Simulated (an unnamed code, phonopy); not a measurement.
# TiO2 (Rutile): gap against volume, fitted and tested on a withheld row

System: TiO2 (Rutile), 2 Ti and 4 O in the cell, space group P4_2/mnm. From the study “TiO2 (Rutile, P4_2/mnm): a volume series of phonon spectra”.

Method: DFT LDA, scalar-relativistic, plane waves, PAW; PAW set soft_1 (unnamed code). Settings shared by all rows: cutoff 420 eV. Imaginary modes appear at V/V0 = 1.03 and 1.05, so too few stable volumes remain for a free-energy fit.

Computed values, one withheld:

```
volume (Å³/atom)  gap (eV)
            9.76     1.890
          9.9109         ?
          10.062     1.862
          10.213     1.854
          10.364     1.850
          10.565     1.852
```

**Question.** Choose a law, fit it, and give the withheld gap (volume = 9.9109 Å³/atom).

**Law.** While the same band edges bound the gap, it moves smoothly with the deformation; a parabola in u = ln(V/10.213) holds the slope and its change. In symbols, E_g = c0 + c1 u + c2 u², with gap in eV.

**Fit.** Least squares on 5 rows gives c0 = 1.85399, c1 = -0.37739 and c2 = 9.2242.

```
volume (Å³/atom)          u  computed     fit  computed − fit
            9.76  -0.045369     1.890  1.8901         -0.0001
          10.062  -0.014895     1.862  1.8617          0.0003
          10.213          0     1.854  1.8540          0.0000
          10.364   0.014677     1.850  1.8504         -0.0004
          10.565   0.033885     1.852  1.8518          0.0002
```

The slope at u = 0 is -0.377 eV per unit of ln V, the volume deformation potential of the gap.

**Prediction.** At volume = 9.9109 Å³/atom, u = -0.030026, so the law predicts 1.8736 eV. The computed value is 1.874 eV, within one unit of its last digit of the prediction. The row lies between fitted rows, so this is an interpolation. The miss is of the size of the rounding of the printed values.

Wall times in the study that this comes from, which may hold more runs than are used here (unnamed code, LDA, TiO2, 6 atoms, cutoff 420 eV), all on 1 × NVIDIA GB200 with 18 threads of Arm Neoverse V2, shared host:

| run | k-mesh | q-mesh | runs | wall time |
| --- | --- | --- | --- | --- |
| SCF | 4×4×6 | – | 1 | 1.4 s |
| cell relaxation | 6×6×10 | – | 1 | 5.3 s |
| cell relaxation | 6×6×12 | – | 6 | 2 to 7.7 s each |
| DFPT phonons | 6×6×12 | 2×2×4 | 6 | 13 to 25 s each |

[Logs are printed without paths, hosts, clocks, repeated set-up lines and the standing remarks that a program may print on its own settings, such as how far it seeks lower states.]

[Hosts, paths, dates, database ids (printed as entryN), source tags and the programs' standing remarks are cut or masked in the printed files.]

[A step with changed settings may run another functional than the one named; its input shows which.]
